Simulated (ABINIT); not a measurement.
## GaN (P6_3mc): G0W0 in ABINIT against the wavefunction cutoff in GW

Wanted: the cheapest wavefunction cutoff in GW that holds the gap of GaN (P6_3mc).

Calculated with ABINIT 10.8.3; PBE and many-body steps on it, plane waves.

The database entry behind the starting cell differs from later determinations by our own check (about 0.3 % short, ideal inner coordinate), so it need not match the best structure at ambient conditions.

**1. Starting point**

It takes space group P6_3mc (No. 186, hexagonal). The conventional cell has a = 3.180 Å, b = 3.180 Å, c = 5.166 Å, α = 90.00°, β = 90.00°, γ = 120.00°. Nearest to Ga lie 4 N at 1.94 to 1.95 Å. Nearest to N lie 4 Ga at 1.94 to 1.95 Å. Farther neighbours and most contacts between anions are not listed.

The cell and positions come from the Crystallography Open Database and are kept as given unless a step says otherwise.

**2. Screening, 3×3×2 mesh, 52 bands, screening to 130.6 eV**

This step: ABINIT 10.8.3; RPA screening on PBE, plane waves, norm-conserving pseudopotentials.

The RPA dielectric matrix is built and inverted for each q.

Input file run.abi:

```
acell 3*1.0 Angstrom
rprim 
  3.179999999980 0.000000000005 0.000000000000
  -1.589999999994 2.753960784015 0.000000000000
  0.000000000000 0.000000000000 5.166000000000
ntypat 2
znucl 31 7
natom 4
typat 1 1 2 2
xred 
  0.333333333333 0.666666666667 0.000000000000
  0.666666666667 0.333333333333 0.500000000000
  0.333333333333 0.666666666667 0.375000000000
  0.666666666667 0.333333333333 0.875000000000
pp_dirpath "pseudos"
pseudos "Ga.upf, N.upf"
ecut 36
ngkpt 3 3 2
nshiftk 1
shiftk 0 0 0
kptopt 1
chksymbreak 0
istwfk *1
occopt 1
irdwfk 1
optdriver 3
nband 52
ecuteps 4.8
inclvkb 2
awtr 1
symchi 1
ecutwfn 10.8
indata_prefix "in"
outdata_prefix "out"
tmpdata_prefix "tmp"
```

Command:

```console
$ OMP_NUM_THREADS=1 mpirun -n 8 abinit run.abi > log
```

The program printed:

```text
.Version 10.8.3 of ABINIT. v10.8.2 released Aug 2026.

 Symmetries : space group P6_3 m c (#186); Bravais hP (primitive hexag.)
[... echo of the input left out ...]
== DATASET  1 ==================================================================
-   mpi_nproc: 8, omp_nthreads: 1 (-1 if OMP is not activated)

--- !DatasetInfo
iteration_state: {dtset: 1, }
dimensions: {natom: 4, nkpt: 6, mband: 52, nsppol: 1, nspinor: 1, nspden: 1, mpw: 537, }
cutoff_energies: {ecut:  10.8, pawecutdg:  -1.0, }
electrons: {nelect:   3.60000000E+01, charge:   0.00000000E+00, occopt:   1.00000000E+00, tsmear:   1.00000000E-02, }

 SCREENING: Calculation of the susceptibility and dielectric matrices

 Based on a program developped by R.W. Godby, V. Olevano, G. Onida, and L. Reining.
 Incorporated in ABINIT by V. Olevano, G.-M. Rignanese, and M. Torrent.
.Using double precision arithmetic ; gwpc =  8

[... cell and pseudopotentials left out ...]
--------------------------------------------------------------------------------

 ==== K-mesh for the wavefunctions ====
 Number of points in the irreducible wedge :     6
[... list of points left out ...]
 Together with 12 symmetry operations and time-reversal symmetry
 yields    18 points in the full Brillouin Zone.

 ==== Q-mesh for the screening function ====
 Number of points in the irreducible wedge :     6
[... list of points left out ...]
 Together with 12 symmetry operations and time-reversal symmetry
 yields    18 points in the full Brillouin Zone.

 setmesh: FFT mesh size selected  =    15x   15x   24
          total number of points  =         5400

 vcoul_init : cutoff-mode = AUXILIARY_FUNCTION
 q-points for optical limit:   1
     1)      0.000010    0.000020    0.000030

- screening: taking advantage of time-reversal symmetry
- Maximum band index for partially occupied states nbvw = 18
- Remaining bands to be divided among processors   nbcw = 34
- Number of bands treated by each node ~4

 Number of electrons calculated from density =   33.1577; Expected =   36.0000
 average of density, n =  0.108605
 r_s =    1.3002
 omega_plasma =   31.7892 [eV]

 calculating chi0 at frequencies [eV] :
  1    0.000000E+00    0.000000E+00
  2    0.000000E+00    3.178923E+01

--------------------------------------------------------------------------------
  q-point number  1        q = ( 0.000000, 0.000000, 0.000000) [r.l.u.]
--------------------------------------------------------------------------------
[... chi0 elements left out ...]
 For q-point:  0.000010 0.000020 0.000030
  dielectric constant =  10.0532
  dielectric constant without local fields =  10.7498

  Average fulfillment of the sum rule on Im[epsilon] for q-point    1 :     34.94  [%]
[... wings left out ...]
  q-point number  2        q = ( 0.333333, 0.000000, 0.000000) [r.l.u.]
--------------------------------------------------------------------------------
[... chi0 elements left out ...]
  Average fulfillment of the sum rule on Im[epsilon] for q-point    2 :     44.01  [%]

 [... 4 further q-points ...]
```

Wall time 4.1 s (8 MPI ranks of Intel Xeon Platinum 8488C (Sapphire Rapids), shared host); peak memory 0.59 GiB.

This step gave:

```
ε∞ with local fields, on this mesh, along the program's q direction : 10.05
the same without local fields                                       : 10.75
plasma frequency                                                    : 31.79 eV
plane waves in the screening matrix                                 : 147
```

Local fields lower ε∞ by 6 %. On a Γ-centred mesh this coarse the value itself is usually too large, while a short band sum pulls it down.

**3. 10.8 Ha**

This step: G0W0 on PBE, plane waves, norm-conserving pseudopotentials.

run.abi, as its differences from that of step 2:

```diff
@@ -25,8 +25,15 @@
 irdwfk 1
-optdriver 3
+optdriver 4
 nband 52
+gwcalctyp 0
+ecutsigx 10.8
+symsigma 1
+nkptgw 1
+kptgw 
+  0.0000000000 0.0000000000 0.0000000000
+bdgw 
+  17 20
 ecuteps 4.8
-inclvkb 2
-awtr 1
-symchi 1
+irdscr 1
+ppmodel 1
 ecutwfn 10.8
```

The program printed:

```text
.Version 10.8.3 of ABINIT. v10.8.2 released Aug 2026.

 Symmetries : space group P6_3 m c (#186); Bravais hP (primitive hexag.)
[... echo of the input left out ...]
== DATASET  1 ==================================================================
-   mpi_nproc: 8, omp_nthreads: 1 (-1 if OMP is not activated)

--- !DatasetInfo
iteration_state: {dtset: 1, }
dimensions: {natom: 4, nkpt: 6, mband: 52, nsppol: 1, nspinor: 1, nspden: 1, mpw: 537, }
cutoff_energies: {ecut:  10.8, pawecutdg:  -1.0, }
electrons: {nelect:   3.60000000E+01, charge:   0.00000000E+00, occopt:   1.00000000E+00, tsmear:   1.00000000E-02, }

 SIGMA: Calculation of the GW corrections

 Based on a program developped by R.W. Godby, V. Olevano, G. Onida, and L. Reining.
 Incorporated in ABINIT by V. Olevano, G.-M. Rignanese, and M. Torrent.
.Using double precision arithmetic ; gwpc =  8

[... cell and pseudopotentials left out ...]
--------------------------------------------------------------------------------

 ==== K-mesh for the wavefunctions ====
 Number of points in the irreducible wedge :     6
[... list of points left out ...]
 Together with 12 symmetry operations and time-reversal symmetry
 yields    18 points in the full Brillouin Zone.

 ==== Q-mesh for screening function ====
 Number of points in the irreducible wedge :     6
[... list of points left out ...]
 Together with 12 symmetry operations and time-reversal symmetry
 yields    18 points in the full Brillouin Zone.

 vcoul_init : cutoff-mode = AUXILIARY_FUNCTION
 q-points for optical limit:   1
     1)      0.000010    0.000020    0.000030
 setmesh: FFT mesh size selected  =    15x   15x   30
          total number of points  =         6750

 Number of electrons calculated from density =   33.1577; Expected =   36.0000
 average of density, n =  0.108605
 r_s =    1.3002
 omega_plasma =   31.7892 [eV]

 === KS Band Gaps ===
  >>>> For spin  1
   Minimum direct gap =   2.0056 [eV], located at k-point      :   0.0000  0.0000  0.0000
   Fundamental gap    =   2.0056 [eV], Top of valence bands at :   0.0000  0.0000  0.0000
                                       Bottom of conduction at :   0.0000  0.0000  0.0000
 SIGMA fundamental parameters:
 PLASMON POLE MODEL  1
 number of plane-waves for SigmaX                  537
 number of plane-waves for SigmaC and W            147
 number of plane-waves for wavefunctions           537
 number of bands                                    52
 number of independent spin polarizations            1
 number of spinorial components                      1
 number of k-points in IBZ                           6
 number of q-points in IBZ                           6
 number of symmetry operations                      12
 number of k-points in BZ                           18
 number of q-points in BZ                           18
 number of frequencies for dSigma/dE                 9
 frequency step for dSigma/dE [eV]                0.25
 number of omega for Sigma on real axis              0
 max omega for Sigma on real axis  [eV]           0.00
 zcut for avoiding poles [eV]                     0.10

 EPSILON^-1 parameters (SCR file):
 dimension of the eps^-1 matrix on file            147
 dimension of the eps^-1 matrix used               147
 number of plane-waves for wavefunctions           537
 number of bands                                    52
 number of q-points in IBZ                           6
 number of frequencies                               2
 number of real frequencies                          1
 number of imag frequencies                          1

 matrix elements of self-energy operator (all in [eV])

 Perturbative Calculation

--- !SelfEnergy_ee
iteration_state: {dtset: 1, }
kpoint     : [   0.000,    0.000,    0.000, ]
spin       : 1
KS_gap     :    2.006
QP_gap     :    2.177
Delta_QP_KS:    0.171
data: !SigmaeeData |
     Band     E0 <VxcDFT>   SigX SigC(E0)      Z dSigC/dE  Sig(E)    E-E0       E
       17   5.475 -17.509 -20.136   3.745   0.803  -0.245 -16.611   0.898   6.374
       18   5.475 -17.509 -20.136   3.745   0.803  -0.245 -16.611   0.898   6.374
       19   7.481 -14.141  -9.408  -3.427   0.819  -0.221 -13.071   1.069   8.550
       20   9.813 -13.591  -8.219  -3.894   0.829  -0.207 -12.366   1.225  11.038

== END DATASET(S) ==============================================================
================================================================================

 -outvars: echo values of variables after computation  --------
           etotal      0.0000000000E+00
            nband          52
             nkpt           6
          spgroup         186
 [... the other variables as echoed above ...]

 Calculation completed.
```

Elapsed: 2.4 s, on 8 MPI ranks; peak memory 0.08 GiB; 16 s of CPU time.

This step gave:

```
G0W0 gap on the points computed              : 2.176 eV
starting gap on the mesh                     : 2.006 eV
k of the valence top                         : 0, 0, 0
k of the conduction bottom                   : 0, 0, 0
Z at the valence top                         : 0.803
Z at the conduction bottom                   : 0.819
least direct G0W0 gap on the computed points : 2.176 eV
```

**4. Screening, 3×3×2 mesh, 52 bands, screening to 130.6 eV**

This step: RPA screening on PBE, plane waves, norm-conserving pseudopotentials.

run.abi, as its differences from that of step 3:

```diff
@@ -25,16 +25,9 @@
 irdwfk 1
-optdriver 4
+optdriver 3
 nband 52
-gwcalctyp 0
-ecutsigx 10.8
-symsigma 1
-nkptgw 1
-kptgw 
-  0.0000000000 0.0000000000 0.0000000000
-bdgw 
-  17 20
 ecuteps 4.8
-irdscr 1
-ppmodel 1
-ecutwfn 10.8
+inclvkb 2
+awtr 1
+symchi 1
+ecutwfn 18
 indata_prefix "in"
```

The program printed:

```text
.Version 10.8.3 of ABINIT. v10.8.2 released Aug 2026.

 Symmetries : space group P6_3 m c (#186); Bravais hP (primitive hexag.)
[... echo of the input left out ...]
== DATASET  1 ==================================================================
-   mpi_nproc: 8, omp_nthreads: 1 (-1 if OMP is not activated)

--- !DatasetInfo
iteration_state: {dtset: 1, }
dimensions: {natom: 4, nkpt: 6, mband: 52, nsppol: 1, nspinor: 1, nspden: 1, mpw: 1128, }
cutoff_energies: {ecut:  18.0, pawecutdg:  -1.0, }
electrons: {nelect:   3.60000000E+01, charge:   0.00000000E+00, occopt:   1.00000000E+00, tsmear:   1.00000000E-02, }

 SCREENING: Calculation of the susceptibility and dielectric matrices

 Based on a program developped by R.W. Godby, V. Olevano, G. Onida, and L. Reining.
 Incorporated in ABINIT by V. Olevano, G.-M. Rignanese, and M. Torrent.
.Using double precision arithmetic ; gwpc =  8

[... cell and pseudopotentials left out ...]
--------------------------------------------------------------------------------

 ==== K-mesh for the wavefunctions ====
 Number of points in the irreducible wedge :     6
[... list of points left out ...]
 Together with 12 symmetry operations and time-reversal symmetry
 yields    18 points in the full Brillouin Zone.

 ==== Q-mesh for the screening function ====
 Number of points in the irreducible wedge :     6
[... list of points left out ...]
 Together with 12 symmetry operations and time-reversal symmetry
 yields    18 points in the full Brillouin Zone.

 setmesh: FFT mesh size selected  =    18x   18x   30
          total number of points  =         9720

 vcoul_init : cutoff-mode = AUXILIARY_FUNCTION
 q-points for optical limit:   1
     1)      0.000010    0.000020    0.000030

- screening: taking advantage of time-reversal symmetry
- Maximum band index for partially occupied states nbvw = 18
- Remaining bands to be divided among processors   nbcw = 34
- Number of bands treated by each node ~4

 Number of electrons calculated from density =   35.6897; Expected =   36.0000
 average of density, n =  0.116898
 r_s =    1.2687
 omega_plasma =   32.9807 [eV]

 calculating chi0 at frequencies [eV] :
  1    0.000000E+00    0.000000E+00
  2    0.000000E+00    3.298066E+01

--------------------------------------------------------------------------------
  q-point number  1        q = ( 0.000000, 0.000000, 0.000000) [r.l.u.]
--------------------------------------------------------------------------------
[... chi0 elements left out ...]
 For q-point:  0.000010 0.000020 0.000030
  dielectric constant =   9.5532
  dielectric constant without local fields =  10.2203

  Average fulfillment of the sum rule on Im[epsilon] for q-point    1 :     33.04  [%]
[... wings left out ...]
  q-point number  2        q = ( 0.333333, 0.000000, 0.000000) [r.l.u.]
--------------------------------------------------------------------------------
[... chi0 elements left out ...]
  Average fulfillment of the sum rule on Im[epsilon] for q-point    2 :     39.56  [%]

 [... 4 further q-points ...]
```

Elapsed: 4.8 s, on 8 MPI ranks; peak memory 0.57 GiB; 35 s of CPU time.

Numbers from this step:

| Property | Result |
| --- | --- |
| ε∞ with local fields, on this mesh, along the program's q direction | 9.553 |
| the same without local fields | 10.22 |
| plasma frequency | 32.98 eV |
| plane waves in the screening matrix | 147 |

**5. 18 Ha**

The self-energy is evaluated for the states that the input lists, and the levels follow from it, in one-shot runs by the linearised quasiparticle equation.

This step: G0W0 on PBE, plane waves, norm-conserving pseudopotentials.

run.abi, as its differences from that of step 4:

```diff
@@ -25,8 +25,15 @@
 irdwfk 1
-optdriver 3
+optdriver 4
 nband 52
+gwcalctyp 0
+ecutsigx 18
+symsigma 1
+nkptgw 1
+kptgw 
+  0.0000000000 0.0000000000 0.0000000000
+bdgw 
+  17 20
 ecuteps 4.8
-inclvkb 2
-awtr 1
-symchi 1
+irdscr 1
+ppmodel 1
 ecutwfn 18
```

The program printed:

```text
.Version 10.8.3 of ABINIT. v10.8.2 released Aug 2026.

 Symmetries : space group P6_3 m c (#186); Bravais hP (primitive hexag.)
[... echo of the input left out ...]
== DATASET  1 ==================================================================
-   mpi_nproc: 8, omp_nthreads: 1 (-1 if OMP is not activated)

--- !DatasetInfo
iteration_state: {dtset: 1, }
dimensions: {natom: 4, nkpt: 6, mband: 52, nsppol: 1, nspinor: 1, nspden: 1, mpw: 1128, }
cutoff_energies: {ecut:  18.0, pawecutdg:  -1.0, }
electrons: {nelect:   3.60000000E+01, charge:   0.00000000E+00, occopt:   1.00000000E+00, tsmear:   1.00000000E-02, }

 SIGMA: Calculation of the GW corrections

 Based on a program developped by R.W. Godby, V. Olevano, G. Onida, and L. Reining.
 Incorporated in ABINIT by V. Olevano, G.-M. Rignanese, and M. Torrent.
.Using double precision arithmetic ; gwpc =  8

[... cell and pseudopotentials left out ...]
--------------------------------------------------------------------------------

 ==== K-mesh for the wavefunctions ====
 Number of points in the irreducible wedge :     6
[... list of points left out ...]
 Together with 12 symmetry operations and time-reversal symmetry
 yields    18 points in the full Brillouin Zone.

 ==== Q-mesh for screening function ====
 Number of points in the irreducible wedge :     6
[... list of points left out ...]
 Together with 12 symmetry operations and time-reversal symmetry
 yields    18 points in the full Brillouin Zone.

 vcoul_init : cutoff-mode = AUXILIARY_FUNCTION
 q-points for optical limit:   1
     1)      0.000010    0.000020    0.000030
 setmesh: FFT mesh size selected  =    20x   20x   40
          total number of points  =        16000

 Number of electrons calculated from density =   35.6897; Expected =   36.0000
[...]
number of k-points in IBZ                           6
 number of q-points in IBZ                           6
 number of symmetry operations                      12
 number of k-points in BZ                           18
 number of q-points in BZ                           18
 number of frequencies for dSigma/dE                 9
 frequency step for dSigma/dE [eV]                0.25
 number of omega for Sigma on real axis              0
 max omega for Sigma on real axis  [eV]           0.00
 zcut for avoiding poles [eV]                     0.10

 EPSILON^-1 parameters (SCR file):
 dimension of the eps^-1 matrix on file            147
 dimension of the eps^-1 matrix used               147
 number of plane-waves for wavefunctions          1099
 number of bands                                    52
 number of q-points in IBZ                           6
 number of frequencies                               2
 number of real frequencies                          1
 number of imag frequencies                          1

 matrix elements of self-energy operator (all in [eV])

 Perturbative Calculation

--- !SelfEnergy_ee
iteration_state: {dtset: 1, }
kpoint     : [   0.000,    0.000,    0.000, ]
spin       : 1
KS_gap     :    2.006
QP_gap     :    2.105
Delta_QP_KS:    0.100
data: !SigmaeeData |
     Band     E0 <VxcDFT>   SigX SigC(E0)      Z dSigC/dE  Sig(E)    E-E0       E
       17   5.475 -18.284 -21.119   3.821   0.798  -0.253 -17.497   0.787   6.262
       18   5.475 -18.284 -21.119   3.821   0.798  -0.253 -17.497   0.787   6.262
       19   7.481 -13.961  -9.452  -3.427   0.819  -0.221 -13.075   0.886   8.367
       20   9.813 -13.402  -8.268  -3.906   0.828  -0.207 -12.384   1.017  10.830

== END DATASET(S) ==============================================================
================================================================================

 -outvars: echo values of variables after computation  --------
           etotal      0.0000000000E+00
            nband          52
             nkpt           6
          spgroup         186
 [... the other variables as echoed above ...]

 Calculation completed.
```

It took 3.5 s on 8 MPI ranks; peak memory 0.55 GiB; 24 s of CPU time.

This step gave:

```yaml
g0w0_gap_on_the_points_computed: 2.105 eV
starting_gap_on_the_mesh: 2.006 eV
k_of_the_valence_top: 0, 0, 0
k_of_the_conduction_bottom: 0, 0, 0
z_at_the_valence_top: 0.798
z_at_the_conduction_bottom: 0.819
least_direct_g0w0_gap_on_the_computed_points: 2.105 eV
```

The gap on the mesh goes from 2.01 eV to 2.11 eV, a correction of +0.10 eV.

**6. Screening, 3×3×2 mesh, 52 bands, screening to 130.6 eV**

This step: RPA screening on PBE, plane waves, norm-conserving pseudopotentials.

run.abi, as its differences from that of step 5:

```diff
@@ -25,16 +25,9 @@
 irdwfk 1
-optdriver 4
+optdriver 3
 nband 52
-gwcalctyp 0
-ecutsigx 18
-symsigma 1
-nkptgw 1
-kptgw 
-  0.0000000000 0.0000000000 0.0000000000
-bdgw 
-  17 20
 ecuteps 4.8
-irdscr 1
-ppmodel 1
-ecutwfn 18
+inclvkb 2
+awtr 1
+symchi 1
+ecutwfn 27
 indata_prefix "in"
```

The program printed:

```text
.Version 10.8.3 of ABINIT. v10.8.2 released Aug 2026.

 Symmetries : space group P6_3 m c (#186); Bravais hP (primitive hexag.)
[... echo of the input left out ...]
== DATASET  1 ==================================================================
-   mpi_nproc: 8, omp_nthreads: 1 (-1 if OMP is not activated)

--- !DatasetInfo
iteration_state: {dtset: 1, }
dimensions: {natom: 4, nkpt: 6, mband: 52, nsppol: 1, nspinor: 1, nspden: 1, mpw: 2058, }
cutoff_energies: {ecut:  27.0, pawecutdg:  -1.0, }
[...]
--------------------------------------------------------------------------------
[... chi0 elements left out ...]
 For q-point:  0.000010 0.000020 0.000030
  dielectric constant =   9.3097
  dielectric constant without local fields =   9.9592

  Average fulfillment of the sum rule on Im[epsilon] for q-point    1 :     33.20  [%]
[... wings left out ...]
  q-point number  2        q = ( 0.333333, 0.000000, 0.000000) [r.l.u.]
--------------------------------------------------------------------------------
[... chi0 elements left out ...]
  Average fulfillment of the sum rule on Im[epsilon] for q-point    2 :     39.65  [%]

 [... 4 further q-points ...]
```

Elapsed: 5 s, on 8 MPI ranks; peak memory 0.71 GiB.

This step gave:

```yaml
eps_infinity_with_local_fields_on_this_mesh_along_the_program_s_q_direction: 9.310
the_same_without_local_fields: 9.959
plasma_frequency: 33.12 eV
plane_waves_in_the_screening_matrix: 147
```

[end of part 1 of 2]

[Paths, hosts, dates, memory and timing lines, banners, echoed tables and standing remarks are left out of the program output.]

[Logs are printed without paths, hosts, clocks, repeated set-up lines and the standing remarks that a program may print on its own settings, such as how far it seeks lower states.]

[Runs of the session that timed out or met a known fault of the program may be left out.]

[Hosts, paths, dates, database ids (printed as entryN), source tags and the programs' standing remarks are cut or masked in the printed files.]

[G0W0 gaps are taken among the corrected bands and points alone; a level outside them can change the order at an edge.]

[Where the unnamed code stands beside ABINIT at settings called matched, ABINIT's density can come from a denser mesh and the files from another edition; pairs whose starting gaps differed by over 0.03 eV were left out, so agreement reads better than it is.]
